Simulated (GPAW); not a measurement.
# O K-edge XANES of Rb2O (R-3m), part 2 of 3

What does one-electron theory with a core hole give for the O K edge of Rb2O (R-3m)?

GPAW 26.7.0; X-ray absorption from dipole matrix elements to empty bands, plane-wave PAW LDA.

So far. Step 2 (Ground state of the crystal): The mesh shows a gap of 0.37 eV, so the hole is first treated in a charged cell, without the excited electron. Step 3 (Spectrum without a core hole, O atom 3): Main maxima below 24 eV (height): 1.5 eV (1.12), 4.2 eV (1.14), 5.5 eV (1.36), 8.3 eV (1.94), 11.6 eV (1.29) and 14.7 eV (1.00). A K edge sees empty p states on the absorber.

## Step 5: Spectrum with FCH, O atom 3

The holes are 6.4 Å apart. In GPAW the data set carries the hole's charge, so charge=0 means a charged cell and charge=-1 a neutral one. The excited electron is left out and a uniform background balances the charge. After the field has converged, empty bands are computed with the density fixed and the dipole matrix elements are summed.

Contents of xas.py:

```python
import numpy as np
from ase import Atoms
from ase.parallel import parprint, paropen
from gpaw import GPAW, PW, FermiDirac, Mixer, MixerDif, setup_paths
from gpaw.test import gen
setup_paths.insert(0, '.')
gen('O', name='fch1s', xcname='LDA', corehole=(1, 0, 1), write_xml=True)
from gpaw.mpi import world
world.barrier()

atoms = Atoms('Rb6O3',
    cell=[[0, 2.49702588, -5.93898765],
     [6.48746353, 3.74553881, 0],
     [6.48746353, -3.74553881, 0]],
    scaled_positions=[[0.785403, 0.738199, 0.261801],
     [0.785403, 0.07153233, 0.59513433],
     [0.785403, 0.40486567, 0.92846767],
     [0.214597, 0.261801, 0.738199],
     [0.214597, 0.59513433, 0.07153233],
     [0.214597, 0.92846767, 0.40486567],
     [0, 0, 0],
     [0, 0.33333333, 0.33333333],
     [0, 0.66666667, 0.66666667]],
    pbc=True)
atoms.calc = calc = GPAW(legacy_gpaw=True, mode=PW(500, force_complex_dtype=True), xc='LDA', setups={6: 'fch1s'},
    kpts={'size': (2, 2, 2), 'gamma': True}, occupations=FermiDirac(0.02),
    charge=0, mixer=Mixer(0.1, 5, 50), maxiter=150,
    convergence={'density': 0.0001, 'eigenstates': 1e-6}, txt='scf.txt')
energy = atoms.get_potential_energy() + calc.get_reference_energy()
ef = calc.get_fermi_level()
out = dict(energy=energy, fermi=ef, forces=atoms.get_forces().tolist())
parprint(f'all-electron energy {energy:.4f} eV, Fermi level {ef:.4f} eV')
ev = np.array([[calc.get_eigenvalues(k, s) for k in range(len(calc.get_ibz_k_points()))] for s in range(calc.get_number_of_spins())])
out['homo'], out['lumo'], out['counts'] = ev[ev < ef].max(), ev[ev > ef].min(), sorted(set((ev < ef).sum((0, 2)).tolist()))
out['filled'] = (ev[:, 0] < ef).sum(1).tolist()

from ase.units import Ha
from gpaw.xas import dipole_matrix_elements
nb = int(calc.get_number_of_electrons() / 2) + 174
top, nb = nb, nb + 8 + nb // 12
nscf = calc.fixed_density(kpts={'size': (3, 3, 3), 'gamma': True}, nbands=nb,
    convergence={'bands': top, 'eigenstates': 1e-5}, maxiter=60, txt='nscf.txt')
cell = atoms.cell.array
ops = [cell.T @ U.T @ np.linalg.inv(cell.T) for U in nscf.wfs.kd.symmetry.op_scc]
filled = [36]  # bands filled in the ground state, by spin
E = np.arange(-6, 34, 0.1)
fwhm = np.interp(E, [4, 25], [0.9, 3.5])
Y, X, zero, highest = 0, 0, 1e9, 1e9
for spin in range(nscf.get_number_of_spins()):
    wfs = nscf.wfs
    A = dipole_matrix_elements(wfs.setups[6])
    eps = np.zeros((wfs.kd.nibzkpts, nb))
    d = np.zeros((3, A.shape[1], wfs.kd.nibzkpts, nb), complex)
    for kpt in wfs.kpt_u:
        if kpt.s == spin and 6 in kpt.P_ani:
            eps[kpt.k] = kpt.eps_n * Ha
            d[:, :, kpt.k] = (kpt.weight * wfs.nspins / 2) ** 0.5 * np.inner(A, kpt.P_ani[6])
    world.sum(eps)
    world.sum(d)
    T = np.einsum('amkn,bmkn->abkn', d, d.conj()).real
    T = sum(np.einsum('ai,ijkn,bj->abkn', R, T, R) for R in ops) / len(ops)
    empty = np.ones_like(eps, bool) & (np.arange(nb) >= filled[spin])
    zero, highest = min(zero, eps[empty].min()), min(highest, eps[:, top - 1].min())
    lines = [(eps, T, empty)] if spin == 0 else lines + [(eps, T, empty)]
for eps, T, empty in lines:
    f = np.einsum('aakn->akn', T).reshape(3, -1)
    x = eps.ravel() - zero
    w = np.interp(x, E, fwhm) / 2.35482
    g = np.exp(-0.5 * ((E[:, None] - x) / w) ** 2) / (w * (2 * np.pi) ** 0.5)
    Y = Y + (f * empty.ravel()) @ g.T
    X = X + (f * ~empty.ravel()) @ g.T
out.update(E=E.round(2).tolist(), xas=Y.tolist(), xes=X.tolist(), zero=zero, valid=highest - zero, nk=len(eps), nb=nb)
for i in range(0, len(E), 10):
    parprint(f'{E[i]:7.2f}', *(f'{v:10.3e}' for v in Y[:, i]))
import json
with paropen('out.json', 'w') as f:
    json.dump(out, f)
```

Started as:

```sh
OMP_NUM_THREADS=1 mpirun -n 2 gpaw python xas.py
```

Numbers of over 12 decimals in the logs are rounded to 6 here.

The program printed:

```text
Input parameters:
  convergence: {density: 0.0001,
                eigenstates: 1e-06}
  kpts: {gamma: True,
         size: (2, 2, 2)}
  maxiter: 150
  mixer: {backend: pulay,
          beta: 0.1,
          method: separate,
          nmaxold: 5,
          weight: 50}
  mode: {ecut: 500.0,
         force_complex_dtype: True,
         name: pw}
  occupations: {fixmagmom: False,
                name: fermi-dirac,
                width: 0.02}
  setups: {6: fch1s}

Initialize ...

[... PAW data sets ...]

Reference energy: -491573.597742  # eV

Spin-paired calculation

[... convergence settings ...]
Symmetries present (total): 4
  [... symmetry matrices ...]

8 k-points: 2 x 2 x 2 Monkhorst-Pack grid + [1/4,1/4,1/4]
6 k-points in the irreducible part of the Brillouin zone
       k-points in crystal coordinates                weights
   0:     0.00000000    0.00000000    0.00000000          1/8
   1:     0.00000000    0.50000000    0.00000000          2/8
   2:     0.00000000    0.50000000    0.50000000          1/8
   3:     0.50000000    0.00000000    0.00000000          1/8
   4:     0.50000000    0.50000000    0.00000000          2/8
   5:     0.50000000    0.50000000    0.50000000          1/8

Wave functions: Plane wave expansion
  Cutoff energy: 500.000 eV
  Number of coefficients (min, max): 7326, 7371
  Pulay-stress correction: 0.000000 eV/Ang^3 (de/decut=0.000000)
  Using FFTW library
  Wavefunction extrapolation:
    Improved wavefunction reuse through dual PAW basis

Occupation numbers: Fermi-Dirac:
  width: 0.0200  # eV

Eigensolver
   Davidson(niter=2)

Densities:
  Coarse grid: 35*40*40 grid
  Fine grid: 70*80*80 grid
  Total Charge: 1.000000

Density mixing:
  Method: separate
  Backend: pulay
  Linear mixing parameter: 0.1
  old densities: 5
  Width of damping distribution: 1.1
  Damping of long wavelength oscillations: 50

[... Hamiltonian set-up ...]
Number of atoms: 9
Number of atomic orbitals: 42
Number of bands in calculation: 42
Number of valence electrons: 72
Bands to converge: occupied

... initialized

Initializing position-dependent things.

Density initialized from atomic densities
Creating initial wave functions:
  42 bands from LCAO basis set

        O          ORb       O Rb

                       Rb
                          Rb

                   Rb        Rb

Atomic positions and initial magnetic moments

Positions:
   0 Rb     6.487464    3.745539   -4.664499    ( 0.0000,  0.0000,  0.0000)
   1 Rb     4.324976    0.000000   -4.664499    ( 0.0000,  0.0000,  0.0000)
   2 Rb     8.649951    0.000000   -4.664499    ( 0.0000,  0.0000,  0.0000)
   3 Rb     6.487464   -1.248513   -1.274489    ( 0.0000,  0.0000,  0.0000)
   4 Rb     4.324976    2.497026   -1.274489    ( 0.0000,  0.0000,  0.0000)
   5 Rb     8.649951    2.497026   -1.274489    ( 0.0000,  0.0000,  0.0000)
   6 O      0.000000    0.000000    0.000000    ( 0.0000,  0.0000,  0.0000)
   7 O      4.324976    0.000000    0.000000    ( 0.0000,  0.0000,  0.0000)
   8 O      8.649951   -0.000000    0.000000    ( 0.0000,  0.0000,  0.0000)

Unit cell:
           periodic     x           y           z      points  spacing
  1. axis:    yes    0.000000    2.497026   -5.938988    35     0.1697
  2. axis:    yes    6.487464    3.745539    0.000000    40     0.1524
  3. axis:    yes    6.487464   -3.745539    0.000000    40     0.1524

  Lengths:   6.442570   7.491078   7.491078
  Angles:   60.000000 101.174113  78.825887

Effective grid spacing dv^(1/3) = 0.1727

iter:   1   -79.053058
iter:   2   -68.355801   -1.07  -0.93
iter:   3   -57.008579   -0.48  -1.02
iter:   4   -59.475729   -0.97  -1.25
iter:   5   -56.421250   -1.38  -1.17
iter:   6   -54.844796   -1.44  -1.29
iter:   7   -54.902616   -1.09  -1.48
iter:   8   -54.400374   -1.60  -1.61
iter:   9   -54.410294   -2.62  -1.97
iter:  10   -54.365748   -2.64  -1.99
iter:  11   -54.366721   -3.36  -2.29
iter:  12   -54.372679c  -2.93  -2.33
iter:  13   -54.369310c  -2.91  -2.47
iter:  14   -54.367808c  -4.15  -2.50
iter:  15   -54.364747c  -3.12  -2.53
iter:  16   -54.361082c  -3.83  -2.76
iter:  17   -54.361165c  -4.70  -3.53
iter:  18   -54.361147c  -5.37  -3.47
iter:  19   -54.361132c  -6.57c -3.88
iter:  20   -54.361130c  -6.46c -4.06c

Converged after 20 iterations.

Dipole moment: (0.000000, -0.000000, 0.000000) |e|*Ang

Energy contributions relative to reference atoms: (reference = -491573.597742)

Kinetic:        +12.078593
Potential:      -20.976412
External:        +0.000000
XC:             -45.439364
Entropy (-ST):   -0.000010
Local:           -0.023943
SIC:             +0.000000
--------------------------
Free energy:    -54.361135
Extrapolated:   -54.361130

Showing only first 2 kpts
 Kpt  Band  Eigenvalues  Occupancy
  0    34      2.35822    2.00000
  0    35      2.46627    1.99995
  0    36      2.86516    0.00017
  0    37      5.47108    0.00000

  1    34      2.40808    2.00000
  1    35      2.42812    1.99999
  1    36      4.21858    0.00000
[...]
Fermi level: 2.67748

Gap: 0.399 eV
Transition (v -> c):
  (s=0, k=0, n=35, [0.00, 0.00, 0.00]) -> (s=0, k=0, n=36, [0.00, 0.00, 0.00])
No difference between direct/indirect transitions

Forces in eV/Ang:
  0 Rb    0.00000   -0.25531   -0.32193
  1 Rb   -0.21921    0.12009   -0.26169
  2 Rb    0.21921    0.12009   -0.26169
  3 Rb    0.00000    0.25531    0.32193
  4 Rb   -0.21921   -0.12009    0.26169
  5 Rb    0.21921   -0.12009    0.26169
  6 O     0.00000    0.00000    0.00000
  7 O     0.02947    0.00000    0.00000
  8 O    -0.02947    0.00000    0.00000
Scalar-relativistic atomic LDA calculation for O (Oxygen, Z=8)
Core hole in 1s state (1s occupation: 1.0)
300 radial gridpoints.
|------------------------------------------------|
|------------------------------------------------|
[... the atom generator's iteration count ...]

Energy contributions:
-------------------------
Kinetic:      +54.046737
XC:            -5.876031
Potential:   -102.458324
-------------------------
Total:        -54.287618

state      eigenvalue         ekin         rmax
-----------------------------------------------
1s^1.0 :   -21.731873    30.611423        0.127
2s^2.0 :    -1.594915     4.066245        0.801
2p^4.0 :    -1.067100     3.825706        0.682
-----------------------------------------------
(units: Bohr and Hartree)

Generating PAW setup
Kinetic energy of the core from tauc = 30.636371
Cutoffs:
rc(s)=1.300
rc(p)=1.130
rc(d)=1.170
rc(vbar)=1.300
rc(comp)=1.260
rc(nct)=1.300

Kinetic energy of the core states: 30.611423
Charge: 1.0
Core electrons: 1.0
Valence electrons: 6.0
Pseudo-core charge: 0.000198
Shape function alpha=6.299
Pseudo-electron charge 5.280306
state    eigenvalue         norm
--------------------------------
2s(2) :    -1.594915     1.065643
*s    :    -0.594915
2p(4) :    -1.067100     0.787205
*p    :    -0.067100
*d    :     0.000000
--------------------------------

Diagonalizing with gridspacing h=0.050

state   all-electron     PAW
-------------------------------
2s:      -1.594915    -1.596334
2p:      -1.067100    -1.073375
*d:                   -0.060686
*f:                   -0.013559
-------------------------------
all-electron energy -491627.9589 eV, Fermi level 2.6775 eV
[...]
31.00  5.279e-05  5.182e-05  5.657e-05
  32.00  4.951e-05  4.830e-05  5.147e-05
  33.00  4.389e-05  4.428e-05  4.530e-05
```

Run time: 3.7 min. Hardware: 2 MPI ranks of Arm Neoverse V2, shared host; peak memory 0.54 GiB; 7.4 min of CPU time.

The O K spectrum, O atom 3, full core hole (charged cell) (energy from the lowest empty level; intensity scaled to a mean of 1 over the first 20 eV; polarised curves are means over the symmetry-equivalent atoms):

| E (eV) | isotropic | ε ⊥ c | ε ∥ c |
| --- | --- | --- | --- |
| -2.00 | 0.00 | 0.00 | 0.00 |
| -1.25 | 0.00 | 0.00 | 0.00 |
| -0.50 | 0.00 | 0.00 | 0.00 |
| 0.25 | 0.03 | 0.03 | 0.03 |
| 1.00 | 0.22 | 0.15 | 0.37 |
| 1.75 | 0.46 | 0.39 | 0.60 |
| 2.50 | 0.34 | 0.30 | 0.42 |
| 3.25 | 0.82 | 0.46 | 1.53 |
| 4.00 | 0.86 | 0.46 | 1.64 |
| 4.75 | 1.29 | 1.36 | 1.16 |
| 5.50 | 1.44 | 1.80 | 0.73 |
| 6.25 | 1.18 | 1.32 | 0.91 |
| 7.00 | 1.76 | 1.87 | 1.53 |
| 7.75 | 2.01 | 2.15 | 1.73 |
| 8.50 | 1.69 | 1.72 | 1.62 |
| 9.25 | 1.20 | 1.24 | 1.11 |
| 10.00 | 1.01 | 1.09 | 0.85 |
| 10.75 | 1.15 | 1.20 | 1.04 |
| 11.50 | 1.25 | 1.27 | 1.21 |
| 12.25 | 1.07 | 1.09 | 1.03 |
| 13.00 | 0.87 | 0.89 | 0.83 |
| 13.75 | 0.88 | 0.93 | 0.77 |
| 14.50 | 0.92 | 0.98 | 0.80 |
| 15.25 | 0.86 | 0.85 | 0.88 |
| 16.00 | 0.78 | 0.69 | 0.97 |
| 16.75 | 0.79 | 0.66 | 1.07 |
| 17.50 | 0.87 | 0.73 | 1.15 |
| 18.25 | 0.95 | 0.85 | 1.16 |
| 19.00 | 1.01 | 0.98 | 1.08 |
| 19.75 | 1.05 | 1.07 | 1.01 |
| 20.50 | 1.06 | 1.09 | 1.01 |
| 21.25 | 1.03 | 1.03 | 1.05 |
| 22.00 | 0.99 | 0.95 | 1.06 |
| 22.75 | 0.95 | 0.92 | 1.01 |
| 23.50 | 0.94 | 0.94 | 0.94 |
| 24.25 | 0.95 | 1.00 | 0.87 |
| 25.00 | 0.98 | 1.06 | 0.83 |
| 25.75 | 1.03 | 1.12 | 0.85 |
| 26.50 | 1.06 | 1.15 | 0.90 |
| 27.25 | 1.07 | 1.13 | 0.95 |
| 28.00 | 1.05 | 1.08 | 1.00 |
| 28.75 | 1.03 | 1.03 | 1.03 |
| 29.50 | 1.01 | 0.99 | 1.06 |
| 30.25 | 1.01 | 0.98 | 1.06 |
| 31.00 | 0.99 | 0.96 | 1.04 |
| 31.75 | 0.94 | 0.92 | 0.97 |

Main maxima below 24 eV (height): 1.8 eV (0.46), 3.6 eV (0.94), 5.2 eV (1.55), 7.7 eV (2.01), 11.4 eV (1.25), 14.4 eV (0.92) and 20.3 eV (1.06). 

The hole costs E(hole) − E(ground) = 527.93 eV, and the lowest empty level of the hole cell on the spectrum's mesh lies at 2.87 eV, which puts the zero at 530.79 eV. One term is added: -8.83 eV, since the hole is spin-paired here and a spin-polarised one costs that much less in the free atom (computed apart). The photon energy is then 521.96 eV. The functional and the charged cell's background leave an error in such absolute values: in the free atom LDA prices this hole 4.1 eV below PBE (computed apart), and PBE is itself good to a few eV.

## Step 6: Excitation energy, O atom 3

With the excited electron kept in the cell the system stays neutral, and the energy difference is an excitation energy by itself. In a small cell that electron takes up a good share of the lowest empty band, or all of one, which shifts the value from the true onset.

Changed against the first core-hole run: core hole to XCH, with the smearing that suits a partly filled band.

Contents of scf.py:

```python
import numpy as np
from ase import Atoms
from ase.parallel import parprint, paropen
from gpaw import GPAW, PW, FermiDirac, Mixer, MixerDif, setup_paths
from gpaw.test import gen
setup_paths.insert(0, '.')
gen('O', name='fch1s', xcname='LDA', corehole=(1, 0, 1), write_xml=True)
from gpaw.mpi import world
world.barrier()

atoms = Atoms('Rb6O3',
    cell=[[0, 2.49702588, -5.93898765],
     [6.48746353, 3.74553881, 0],
     [6.48746353, -3.74553881, 0]],
    scaled_positions=[[0.785403, 0.738199, 0.261801],
     [0.785403, 0.07153233, 0.59513433],
     [0.785403, 0.40486567, 0.92846767],
     [0.214597, 0.261801, 0.738199],
     [0.214597, 0.59513433, 0.07153233],
     [0.214597, 0.92846767, 0.40486567],
     [0, 0, 0],
     [0, 0.33333333, 0.33333333],
     [0, 0.66666667, 0.66666667]],
    pbc=True)
atoms.calc = calc = GPAW(legacy_gpaw=True, mode=PW(500, force_complex_dtype=True), xc='LDA', setups={6: 'fch1s'},
    kpts={'size': (2, 2, 2), 'gamma': True}, occupations=FermiDirac(0.04),
    charge=-1, mixer=Mixer(0.1, 5, 50), maxiter=150,
    convergence={'density': 0.0001, 'eigenstates': 1e-6}, txt='scf.txt')
energy = atoms.get_potential_energy() + calc.get_reference_energy()
ef = calc.get_fermi_level()
out = dict(energy=energy, fermi=ef, forces=atoms.get_forces().tolist())
parprint(f'all-electron energy {energy:.4f} eV, Fermi level {ef:.4f} eV')
ev = np.array([[calc.get_eigenvalues(k, s) for k in range(len(calc.get_ibz_k_points()))] for s in range(calc.get_number_of_spins())])
out['homo'], out['lumo'], out['counts'] = ev[ev < ef].max(), ev[ev > ef].min(), sorted(set((ev < ef).sum((0, 2)).tolist()))
out['filled'] = (ev[:, 0] < ef).sum(1).tolist()
import json
with paropen('out.json', 'w') as f:
    json.dump(out, f)
```

Started as:

```sh
OMP_NUM_THREADS=1 mpirun -n 2 gpaw python scf.py
```

The program printed:

```text
Input parameters:
  charge: -1
  convergence: {density: 0.0001,
                eigenstates: 1e-06}
  kpts: {gamma: True,
         size: (2, 2, 2)}
  maxiter: 150
  mixer: {backend: pulay,
          beta: 0.1,
          method: separate,
          nmaxold: 5,
          weight: 50}
  mode: {ecut: 500.0,
         force_complex_dtype: True,
         name: pw}
  occupations: {fixmagmom: False,
[...]
2s(2) :    -1.594915     1.065643
*s    :    -0.594915
2p(4) :    -1.067100     0.787205
*p    :    -0.067100
*d    :     0.000000
--------------------------------

Diagonalizing with gridspacing h=0.050

state   all-electron     PAW
-------------------------------
2s:      -1.594915    -1.596334
2p:      -1.067100    -1.073375
*d:                   -0.060686
*f:                   -0.013559
-------------------------------
all-electron energy -491624.2554 eV, Fermi level 3.9521 eV
[key lines of the parts left out:]
Converged after 18 iterations.
Dipole moment: (0.000000, -0.000000, 0.000000) |e|*Ang
Free energy:    -50.676932
Fermi level: 3.95206
```

Elapsed: 23 s, on 2 MPI ranks; peak memory 0.28 GiB.

The total-energy difference is 531.63 eV. With the free-atom term of -8.83 eV for this edge, the photon energy is 522.80 eV.

## Step 7: Reference energy of the cell

The cell and mesh change for the next run, so it gets a reference energy of its own.

Contents of scf.py:

```python
import numpy as np
from ase import Atoms
from ase.parallel import parprint, paropen
from gpaw import GPAW, PW, FermiDirac, Mixer, MixerDif, setup_paths
from gpaw.test import gen
setup_paths.insert(0, '.')
gen('O', name='nch1s', xcname='LDA', corehole=(1, 0, 0), write_xml=True)
from gpaw.mpi import world
world.barrier()

atoms = Atoms('Rb2O',
    cell=[[-4.32497569, 0, 0],
     [2.16248784, -3.74553881, 0],
     [2.16248784, 1.24851294, 5.93898765]],
    scaled_positions=[[0.476398, 0.738199, 0.214597],
     [0.523602, 0.261801, 0.785403],
     [0, 0, 0]],
    pbc=True)
atoms.calc = calc = GPAW(legacy_gpaw=True, mode=PW(500, force_complex_dtype=True), xc='LDA', setups={2: 'nch1s'},
    kpts={'size': (4, 4, 4), 'gamma': True}, occupations=FermiDirac(0.02),
    charge=0, mixer=Mixer(0.1, 5, 50), maxiter=150,
    convergence={'density': 0.0001, 'eigenstates': 1e-6}, txt='scf.txt')
energy = atoms.get_potential_energy() + calc.get_reference_energy()
ef = calc.get_fermi_level()
out = dict(energy=energy, fermi=ef, forces=atoms.get_forces().tolist())
parprint(f'all-electron energy {energy:.4f} eV, Fermi level {ef:.4f} eV')
ev = np.array([[calc.get_eigenvalues(k, s) for k in range(len(calc.get_ibz_k_points()))] for s in range(calc.get_number_of_spins())])
out['homo'], out['lumo'], out['counts'] = ev[ev < ef].max(), ev[ev > ef].min(), sorted(set((ev < ef).sum((0, 2)).tolist()))
out['filled'] = (ev[:, 0] < ef).sum(1).tolist()
import json
with paropen('out.json', 'w') as f:
    json.dump(out, f)
```

The program printed:

```text
Input parameters:
  convergence: {density: 0.0001,
                eigenstates: 1e-06}
  kpts: {gamma: True,
         size: (4, 4, 4)}
  maxiter: 150
  mixer: {backend: pulay,
          beta: 0.1,
          method: separate,
          nmaxold: 5,
          weight: 50}
  mode: {ecut: 500.0,
         force_complex_dtype: True,
         name: pw}
  occupations: {fixmagmom: False,
                name: fermi-dirac,
[...]
2s(2) :    -0.872866     1.079797
*s    :     0.127134
2p(4) :    -0.337925     0.876472
*p    :     0.662075
*d    :     0.000000
--------------------------------

Diagonalizing with gridspacing h=0.050

state   all-electron     PAW
-------------------------------
2s:      -0.872866    -0.873954
2p:      -0.337925    -0.341740
*d:                    0.050276
*f:                    0.077289
-------------------------------
all-electron energy -164051.9637 eV, Fermi level 2.4979 eV
[key lines of the parts left out:]
Converged after 24 iterations.
Dipole moment: (0.000000, -0.000000, -0.000000) |e|*Ang
Free energy:    -10.542212
Fermi level: 2.49789
```

It took 17 s on 2 MPI ranks; peak memory 0.19 GiB; 34 s of CPU time.

(Part 2 of 3 ends here.)

[Banner, clock and machine lines of the logs are left out without a mark of their own.]

[Logs are printed without paths, hosts, clocks, repeated set-up lines and the standing remarks that a program may print on its own settings, such as how far it seeks lower states.]

[Hosts, paths, dates, database ids (printed as entryN), source tags and the programs' standing remarks are cut or masked in the printed files.]

[Lists of maxima count a maximum above −3 eV only where it reaches 4 % of the highest in the window and stands out from its surroundings by 2 % of it (1.5 % where it reaches 55 %); shoulders and weaker maxima are passed over, and of the rest the first, up to two pre-edge ones and the few strongest are named.]
